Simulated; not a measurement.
**Levels of the vacancy V_Sr in Sr2CeO4 (Pbam)**

Charge states of V_Sr in Sr2CeO4 (Pbam), set against the band edges. Model: a cell of 84 host atoms with 1 Sr taken out.

Program: an electronic-structure code. Level of theory: place-levels on PBEsol+U runs: charge-transition levels and formation energies with image-charge correction and potential alignment at the atomic sites; PAW set soft_1. Results are calculated unless marked as measured.

In doubt: a part-filled 4f shell, where there is one, can sit in one of many states (in some of the runs), so energies may not be the lowest and differences between runs may mislead; derivatives with an open 4f shell can jump between states (in some of the runs), which bears on forces and vibrations; warnings of the run leave room for a lower electronic state (in some of the runs), so energies may not be the lowest and differences between runs may mislead.

### 1. The starting structure

The cell holds 83 atoms: 23 Sr, 12 Ce and 48 O. Cell: a = 11.962 Å, b = 11.962 Å, c = 10.769 Å, α = 90.0°, β = 90.0°, γ = 61.0°. It derives from Sr2CeO4 (space group Pbam). Nearest the centre at fractional (0.192, 0.629, 0.500): O46 at 2.47 Å, O80 at 2.53 Å, O52 at 2.53 Å, O78 at 2.55 Å, O50 at 2.55 Å, O44 at 2.61 Å, O42 at 3.05 Å, Sr35 at 3.37 Å.

As a file:

```xyz
83
Lattice="6.0726 10.3059 0.0000 -6.0726 10.3059 0.0000 0.0000 0.0000 10.7687" Properties=species:S:1:pos:R:3 pbc="T T T"
Sr   -3.4172   12.1492    1.7948
Sr    2.6554   12.1492    1.7948
Sr   -2.6554    8.4627    1.7948
Sr    3.4172    8.4627    1.7948
Sr   -0.3809    3.3097    1.7948
Sr   -0.3809   13.6157    1.7948
Sr    0.3809    6.9962    1.7948
Sr    0.3809   17.3022    1.7948
Ce   -3.0363    5.1530    0.0000
Ce    3.0363    5.1530    0.0000
Ce    0.0000    0.0000    0.0000
Ce    0.0000   10.3059    0.0000
O     1.6495    4.7188    1.7948
O     1.6495   15.0247    1.7948
O    -1.6495    5.5872    1.7948
O    -1.6495   15.8931    1.7948
O    -1.3867   10.7402    1.7948
O     4.6858   10.7402    1.7948
O    -4.6858    9.8717    1.7948
O     1.3867    9.8717    1.7948
O    -2.1606   13.4490    0.0000
O     3.9119   13.4490    0.0000
O    -3.9119    7.1628    0.0000
O     2.1606    7.1628    0.0000
O    -0.8756    8.2961    0.0000
O    -0.8756   18.6020    0.0000
O     0.8756    2.0099    0.0000
O     0.8756   12.3158    0.0000
Sr   -3.4172   12.1492    5.3843
Sr    2.6554   12.1492    5.3843
Sr    3.4172    8.4627    5.3843
Sr   -0.3809    3.3097    5.3843
Sr   -0.3809   13.6157    5.3843
Sr    0.3809    6.9962    5.3843
Sr    0.3809   17.3022    5.3843
Ce   -3.0363    5.1530    3.5896
Ce    3.0363    5.1530    3.5896
Ce    0.0000    0.0000    3.5896
Ce    0.0000   10.3059    3.5896
O     1.6495    4.7188    5.3843
O     1.6495   15.0247    5.3843
O    -1.6495    5.5872    5.3843
O    -1.6495   15.8931    5.3843
O    -1.3867   10.7402    5.3843
O     4.6858   10.7402    5.3843
O    -4.6858    9.8717    5.3843
O     1.3867    9.8717    5.3843
O    -2.1606   13.4490    3.5896
O     3.9119   13.4490    3.5896
O    -3.9119    7.1628    3.5896
O     2.1606    7.1628    3.5896
O    -0.8756    8.2961    3.5896
O    -0.8756   18.6020    3.5896
O     0.8756    2.0099    3.5896
O     0.8756   12.3158    3.5896
Sr   -3.4172   12.1492    8.9739
Sr    2.6554   12.1492    8.9739
Sr   -2.6554    8.4627    8.9739
Sr    3.4172    8.4627    8.9739
Sr   -0.3809    3.3097    8.9739
Sr   -0.3809   13.6157    8.9739
Sr    0.3809    6.9962    8.9739
Sr    0.3809   17.3022    8.9739
Ce   -3.0363    5.1530    7.1791
Ce    3.0363    5.1530    7.1791
Ce    0.0000    0.0000    7.1791
Ce    0.0000   10.3059    7.1791
O     1.6495    4.7188    8.9739
O     1.6495   15.0247    8.9739
O    -1.6495    5.5872    8.9739
O    -1.6495   15.8931    8.9739
O    -1.3867   10.7402    8.9739
O     4.6858   10.7402    8.9739
O    -4.6858    9.8717    8.9739
O     1.3867    9.8717    8.9739
O    -2.1606   13.4490    7.1791
O     3.9119   13.4490    7.1791
O    -3.9119    7.1628    7.1791
O     2.1606    7.1628    7.1791
O    -0.8756    8.2961    7.1791
O    -0.8756   18.6020    7.1791
O     0.8756    2.0099    7.1791
O     0.8756   12.3158    7.1791
```

Known beforehand: the electronic dielectric constant, (4.10, 4.32, 4.46), and the static one, (13.22, 16.58, 16.61), computed on the host (DFPT, PBEsol+U).

The cell's shortest repeat is 10.8 Å.

### 2. What was run first

A transition level is the Fermi level at which two charge states cost the same, so each charge needs its own total energy, at its own relaxed structure.

Random displacements of about 0.05 Å break the site symmetry at the start, so that the relaxation can reach a distorted minimum if there is one. Forces are taken at the zone centre alone. The cell holds 2 electrons more than the neutral one, with a uniform background that keeps it neutral on the whole.

One state's input; the others differ in charge, spin, start and seed, and in occupations where the table says so.

File qm2.relax/input.yaml:

```yaml
crystal:
  lattice:
    - [6.07255357, 10.30594626, 0.0]
    - [-6.07255357, 10.30594626, 0.0]
    - [0.0, 0.0, 3.58955518]
  atoms:
    - { symbol: Sr, position: [0.308063, 0.87079, 0.5] }
    - { symbol: Sr, position: [0.808063, 0.37079, 0.5] }
    - { symbol: Sr, position: [0.191937, 0.62921, 0.5] }
    - { symbol: Sr, position: [0.691937, 0.12921, 0.5] }
    - { symbol: Sr, position: [0.12921, 0.191937, 0.5] }
    - { symbol: Sr, position: [0.62921, 0.691937, 0.5] }
    - { symbol: Sr, position: [0.37079, 0.308063, 0.5] }
    - { symbol: Sr, position: [0.87079, 0.808063, 0.5] }
    - { symbol: Ce, position: [0.0, 0.5, 0.0] }
    - { symbol: Ce, position: [0.5, 0.0, 0.0] }
    - { symbol: Ce, position: [0.0, 0.0, 0.0] }
    - { symbol: Ce, position: [0.5, 0.5, 0.0] }
    - { symbol: O, position: [0.364753, 0.093115, 0.5] }
    - { symbol: O, position: [0.864753, 0.593115, 0.5] }
    - { symbol: O, position: [0.135247, 0.406885, 0.5] }
    - { symbol: O, position: [0.635247, 0.906885, 0.5] }
    - { symbol: O, position: [0.406885, 0.635247, 0.5] }
    - { symbol: O, position: [0.906885, 0.135247, 0.5] }
    - { symbol: O, position: [0.093115, 0.864753, 0.5] }
    - { symbol: O, position: [0.593115, 0.364753, 0.5] }
    - { symbol: O, position: [0.474589, 0.830391, 0.0] }
    - { symbol: O, position: [0.974589, 0.330391, 0.0] }
    - { symbol: O, position: [0.025411, 0.669609, 0.0] }
    - { symbol: O, position: [0.525411, 0.169609, 0.0] }
    - { symbol: O, position: [0.330391, 0.474589, 0.0] }
    - { symbol: O, position: [0.830391, 0.974589, 0.0] }
    - { symbol: O, position: [0.169609, 0.025411, 0.0] }
    - { symbol: O, position: [0.669609, 0.525411, 0.0] }
  supercell: [1, 1, 3]
  defects: [{ vacancy: 30 }]
total_charge: -2
basis:
  ecutwfc: 420
  xc_grid: 2
hamiltonian:
  xc: pbesol
  hubbard:
    sites: [{ species: Ce, l: f, u_eff: 5.0 }]
    projectors: ortho-atomic
  pseudopotentials: { kind: paw, paw: { folder: soft_1 }, xc_functional: pbe }
kpoints:
  mp_grid: { grid: [1, 1, 1] }
scf:
  occupations: { method: fixed }
  max_iter: 80
output:
  forces: true
  charged_corrections:
    epsilon: [4.1, 4.32, 4.46]
    static_epsilon: [13.22, 16.58, 16.61]
    defect_position: [0.191937, 0.62921, 0.5]
relax:
  f_tol: 0.02
  max_steps: 60
  random_displacement: { amplitude: 0.05, seed: 9178 }
checkpoint:
  write: "../qm2.relax.run"
  compress: false
  write_wavefunctions: true
  write_every: 100000
```

Run with:

```
$ dft run input.yaml --threads 4 --pin off --max-ram 17899MiB --backend cpu --events-out ev --progress --plain --runs-dir out
```

The energy is taken again at one point at (¼, ¼, ¼), on the same structure.

The run of this state that the levels use, under PBEsol+U (5 eV):

File qm2.semi/input.yaml:

```yaml
crystal:
  checkpoint: "../qm2.relax.run"
  host: checkpoint
total_charge: -2
basis:
  ecutwfc: 420
  xc_grid: 2
hamiltonian:
  xc: pbesol
  hubbard:
    sites: [{ species: Ce, l: f, u_eff: 5.0 }]
    projectors: ortho-atomic
  pseudopotentials: { kind: paw, paw: { folder: soft_1 }, xc_functional: pbe }
kpoints:
  mp_grid: { grid: [1, 1, 1], shift: [0.25, 0.25, 0.25] }
scf:
  occupations: { method: fermi_dirac, width: 0.01 }
  max_iter: 80
output:
  forces: true
  charged_corrections:
    epsilon: [4.1, 4.32, 4.46]
    static_epsilon: [13.22, 16.58, 16.61]
    defect_position: [0.191937, 0.62921, 0.5]
  eigenvalues: true
  eigenstates: { localisation: true }
  populations: true
checkpoint:
  read: "../qm2.relax.run"
  write: "../qm2.semi.run"
  compress: false
  write_wavefunctions: false
  write_every: 100000
```

Relaxations under PBEsol+U (5 eV) (U: Ce f 5.0 eV) at the zone centre alone; times on 4 threads of Arm Neoverse V1, shared host:

```
charge  moment (μB)  occupations        outcome  steps  largest displacement against the far atoms (Å)     time
    −2            0        fixed      converged      5                                            0.36    2 min
    −1            1        fixed  not converged      -                                               -  2.6 min
    −1            1  fermi-dirac      converged      5                                            0.39    9 min
     0            0        fixed  not converged      -                                               -     85 s
     0            0  fermi-dirac      converged      5                                            0.40    4 min
    +1            1        fixed  not converged     10                                               -   16 min
    +1            1  fermi-dirac      converged      7                                            0.42   17 min
     0            2        fixed  not converged      1                                               -    4 min
     0            2  fermi-dirac      converged      5                                            0.41   10 min
```

Single points under PBEsol+U (5 eV) (U: Ce f 5.0 eV) at one point at (¼, ¼, ¼); times on 4 threads of Arm Neoverse V1, shared host:

| charge | moment (μB) | occupations | outcome | time |
| --- | --- | --- | --- | --- |
| −2 | 0 | fermi-dirac | converged | 2.2 min |
| −1 | 1 | fermi-dirac | converged | 4.9 min |
| 0 | 0 | fermi-dirac | converged | 1.9 min |
| +1 | 1 | fermi-dirac | converged | 7.2 min |
| 0 | 2 | fermi-dirac | converged | 5.7 min |

Distances (Å) from the ideal centre to the nearest atoms after relaxation with PBEsol+U (5 eV):

```csv
charge,moment (μB),1.,2.,3.,4.,5.,6.
−2,0,O 2.60,O 2.71,O 2.71,O 2.75,O 2.75,O 2.97
−1,1,O 2.60,O 2.71,O 2.71,O 2.75,O 2.75,O 2.99
0,0,O 2.60,O 2.71,O 2.71,O 2.75,O 2.75,O 3.00
0,2,O 2.60,O 2.71,O 2.71,O 2.75,O 2.75,O 3.02
+1,1,O 2.60,O 2.71,O 2.72,O 2.74,O 2.75,O 3.03
```

### 3. Levels against the band edges, PBEsol+U (5 eV)

A charged cell interacts with its images and the background, and its potential has another zero than the host's. place-levels removes the first by a point-charge model, screened by the static dielectric constant since the ions have relaxed around the charge, and the second by comparing potentials at atoms far from the defect.

The host is a run of the defect-free crystal in the same cutoffs, grids and k-points, so that basis and sampling errors cancel in part in the differences. The host is run in a cell of 28 atoms on a matching mesh. Its band edges are searched through the zone by a band path, so the gap is smaller than, or equal to, that on the mesh.

File levels.semi.yaml:

```yaml
host:
  run: host.semi.run
states: [qm2.semi.run, qm1_M1.semi.run, q0.semi.run, qp1_M1.semi.run, q0_M2.semi.run]
geometry_from:
  qm2.semi.run: qm2.relax.run
  qm1_M1.semi.run: qm1_M1.relax_smeared.run
  q0.semi.run: q0.relax_smeared.run
  qp1_M1.semi.run: qp1_M1.relax_smeared.run
  q0_M2.semi.run: q0_M2.relax_smeared.run
  host.semi.run: host.relax.run
```

Run with:

```
$ dft place-levels levels.semi.yaml -- --threads 4 --pin off --max-ram 17899MiB
```

Numbers of over 12 decimals in the logs are rounded to 6 here.

Output:

```text
[... repeated set-up lines and file paths are left out, and long positions are rounded to six places ...]
(+1/0) 0.005 eV beneath the valence edge (-0.122 eV without the band-filling correction), in the valence band
(0/-1) 0.055 eV above the valence edge, 2.727 eV under the conduction edge
(-1/-2) 0.229 eV above the valence edge, 2.553 eV under the conduction edge
  edges by pbesol, gap 2.782 eV; the host is sampled to repeats of 12.15 Å
  the defect's cells are sampled to repeats of 12.15 Å, like sampling
  charge +1: -185178.3837 eV with its correction of -0.300 eV, at epsilon [13.22, 16.58, 16.61], aligned at sites: -0.4206 eV, mean over 42 atomic sites at or beyond 5.38 Å from the host's site at [0.1920, 0.6292, 0.5000] by the defect at [0.1919, 0.6292, [...]
  states[3] (qp1_M1.semi.run): levels filled in part (TS 0.032 eV): its energy is of no whole electron's
  charge 0: +0.000 eV for its dipole among its images, +0.000 omitted
  states[4] (q0_M2.semi.run): levels filled in part (TS 0.020 eV): its energy is of no whole electron's
  charge -1: -185161.7230 eV with its correction of +0.408 eV, at epsilon [13.22, 16.58, 16.61], aligned at sites: -0.2875 eV, mean over 42 atomic sites at or beyond 5.38 Å from the host's site at [0.1920, 0.6292, 0.5000] by the defect at [0.1919, 0.6292, [...]
  states[1] (qm1_M1.semi.run): levels filled in part (TS 0.018 eV): its energy is of no whole electron's
  charge -2: -185153.1298 eV with its correction of +0.949 eV, at epsilon [13.22, 16.58, 16.61], aligned at sites: -0.2331 eV, mean over 42 atomic sites at or beyond 5.38 Å from the host's site at [0.1920, 0.6292, 0.5000] by the defect at [0.1919, 0.6292, [...]
  charge 0: states[2] (q0.semi.run) stands 0.040 eV higher, with a moment of 0.00 μB against 2.00
  states[2] (q0.semi.run): levels filled in part (TS 0.037 eV): its energy is of no whole electron's
  of states[3] (qp1_M1.semi.run): how wide its charge is, is not read beside other atoms or cores, and a band state would take no correction. [...]
  of states[4] (q0_M2.semi.run): its displacements don't fall off away from the defect: farther atoms stand 0.018 Å off the host's places. [...]
  of states[1] (qm1_M1.semi.run): how wide its charge is, is not read beside other atoms or cores, and a band state would take no correction. [...]
  of states[0] (qm2.semi.run): how wide its charge is, is not read beside other atoms or cores, and a band state would take no correction. [...]
  of states[2] (q0.semi.run): its displacements don't fall off away from the defect: farther atoms stand 0.018 Å off the host's places. [...]
```

Run time: 0.43 s. Hardware: 4 threads of Arm Neoverse V1, shared host.

Levels between the charges placed, in eV above the valence top:

```
                 gap (eV)  (+1/0)  (0/−1)  (−1/−2)
PBEsol+U (5 eV)      2.78    0.00    0.05     0.23
```

Corrections by state:

| charge | moment (μB) | image terms and alignment (eV) | band filling (eV) | ε used | over the lowest of its charge, as the program ranks them, band filling apart (eV) |
| --- | --- | --- | --- | --- | --- |
| +1 | 1.0 | -0.300 | -0.118 | principal values (13.22, 16.58, 16.61) | 0.000 |
| 0 | 2.0 | 0.000 | - | - | 0.000 |
| −1 | 1.0 | 0.408 | - | principal values (13.22, 16.58, 16.61) | 0.000 |
| −2 | 0.0 | 0.949 | - | principal values (13.22, 16.58, 16.61) | 0.000 |
| 0 | 0.0 | 0.000 | - | - | 0.040 |

From the program's caveats on the states, each cut to its opening words:

- charge +1 (1 μB), −1 (1 μB), −2: how wide its charge is, is not read beside other atoms or cores, and a band state would take no correction
- charge +1 (1 μB): a band-filling correction moves a carrier to the host's band edge, which changes its energy by -0.118 eV
- charge +1 (1 μB), 0 (2 μB), −1 (1 μB), 0: its displacements don't fall off away from the defect: farther atoms stand 0.018 Å off the host's places
- charge +1 (1 μB): its moments are held at its close (magnetization.spin_locking), by a field of 0.008 eV a Bohr magneton, and its energy and levels are of the state that this [...]
- charge −2: its displacements don't fall off away from the defect: farther atoms stand 0.023 Å off the host's places

### 4. What came out

| Quantity | Value |
| --- | --- |
| gap of the host | 2.78 eV (PBEsol+U (5 eV)) |
| level (plus 1/0) | 0.00 eV below the valence top (-0.12 eV above the valence top without the band-filling term) |
| level (0/minus 1) | 0.05 eV above the valence top |
| level (minus 1/minus 2) | 0.23 eV above the valence top |
| lowest of the charges placed, just above the valence top (0.02 eV) | 0 |
| lowest of the charges placed, just below the conduction bottom (0.02 eV) | −2 |

What this shows: Of the charges placed (−2, −1, 0 and +1), the lowest changes at 0.05 eV (0/−1) and 0.23 eV (−1/−2) above the valence top, in a gap of 2.78 eV. (0/−1) and (−1/−2) lie nearer to a band edge than the share of the finite-size correction in them (0.41 and 0.54 eV), and that correction holds for a localised charge alone. (0/−1) lies 0.05 eV from a band edge, less than the doubt on such levels. Charges below −2 were not placed, so these runs say nothing of levels that involve them. States placed: +1 at 1 μB; 0 at 2 μB and 0 μB; −1 at 1 μB; −2 at 0 μB. Other spin states or structures, where not listed, weren't placed. The program finds carriers beyond a band edge of the host and adds a band-filling term at charge +1 (-0.12 eV); steps to such a charge show no bound level, and a defect level inside a band would be read the same way. Keep in mind: one k-point off the zone centre stands for the whole zone; gap and trapping depend on the U chosen (Ce f 5.0 eV); spin–orbit coupling, which can matter with heavy atoms, is left out.

[Logs are printed without paths, hosts, clocks, repeated set-up lines and the standing remarks that a program may print on its own settings, such as how far it seeks lower states.]

[Hosts, paths, dates, database ids (printed as entryN), source tags and the programs' standing remarks are cut or masked in the printed files.]

[Where a table of states has a column of steps, it counts the stored structures, which are thinned; the runs took as many ionic steps or more.]

[A defect's name tells the site on which it was built; relaxed atoms can leave that site.]

[For some hosts the program warned that the k-mesh of the response run may be too coarse for force constants and the static dielectric constant; such warnings are not shown here.]
